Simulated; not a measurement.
Below: the Eliashberg function α²F against phonon energy of TiGa (P4/mmm), space group P4/mmm.

Computed with an electronic-structure code: DFT PBEsol, scalar-relativistic, plane waves, PAW; PAW set soft_1. Run with cutoff 420 eV, 9×9×6 k-mesh, Methfessel-Paxton occupations, smearing width 0.2 eV, 12×12×8 scattering mesh, 3×3×2 q-mesh, PAW set soft 1.

The Eliashberg function α²F by phonon energy; read off at these points:

| phonon energy (meV) | α²F | α²F tr |
| --- | --- | --- |
| 2.0 | 0 | 0 |
| 3.0 | 1.8e-4 | 1.0e-4 |
| 4.0 | 7.7e-4 | 3.9e-4 |
| 5.0 | 0.00190 | 9.0e-4 |
| 6.0 | 0.00364 | 0.00194 |
| 7.0 | 0.00541 | 0.00361 |
| 8.0 | 0.00766 | 0.00601 |
| 9.0 | 0.0166 | 0.0188 |
| 10.0 | 0.0985 | 0.154 |
| 11.0 | 0.114 | 0.178 |
| 12.0 | 0.0882 | 0.129 |
| 13.0 | 0.0853 | 0.116 |
| 14.0 | 0.0807 | 0.103 |
| 15.0 | 0.0794 | 0.0953 |
| 16.0 | 0.0875 | 0.0994 |
| 17.0 | 0.0936 | 0.110 |
| 18.0 | 0.0881 | 0.104 |
| 19.0 | 0.132 | 0.149 |
| 19.9 | 0.188 | 0.194 |
| 20.0 | 0.182 | 0.190 |
| 21.0 | 0.151 | 0.154 |
| 22.0 | 0.102 | 0.123 |
| 23.0 | 0.124 | 0.154 |
| 23.4 | 0.128 | 0.157 |
| 24.0 | 0.0833 | 0.0967 |
| 25.0 | 0.0876 | 0.108 |
| 26.0 | 0.108 | 0.132 |
| 27.0 | 0.130 | 0.165 |
| 28.0 | 0.187 | 0.242 |
| 29.0 | 0.219 | 0.281 |
| 30.0 | 0.138 | 0.175 |
| 31.0 | 0.158 | 0.195 |
| 32.0 | 0.192 | 0.229 |
| 33.0 | 0.272 | 0.307 |
| 34.0 | 0.150 | 0.181 |
| 35.0 | 0.120 | 0.134 |
| 36.0 | 0.128 | 0.139 |
| 36.3 | 0.148 | 0.166 |
| 37.0 | 0.0963 | 0.108 |
| 38.0 | 0.0367 | 0.0395 |
| 39.0 | 0.0186 | 0.0186 |
| 40.0 | 0.00870 | 0.00765 |
| 41.0 | 9.7e-4 | 7.8e-4 |

Q: What are the main numbers here, and why do they look so?

λ = 2∫α²F(ω)/ω dω weights soft modes most: the lower half of the spectrum holds 29 % of the area but 45 % of λ. Twice the integral of α²F/ω over this curve gives λ = 0.34, half of it from below 20.8 meV. Distinct peaks of the Eliashberg function α²F (α²F) stand at 10.5, 19.9, 28.9 and 33.1 meV; the one at 33.1 meV is strongest.

The run (DFPT phonons and electron-phonon coupling, PBEsol, TiGa, 2 atoms, k-mesh 9×9×6, cutoff 420 eV, q-mesh 3×3×2, dense mesh 12×12×8) took 2 min on 4 threads of Arm Neoverse V2, shared host.

[Hosts, paths, dates, database ids (printed as entryN), source tags and the programs' standing remarks are cut or masked in the printed files.]
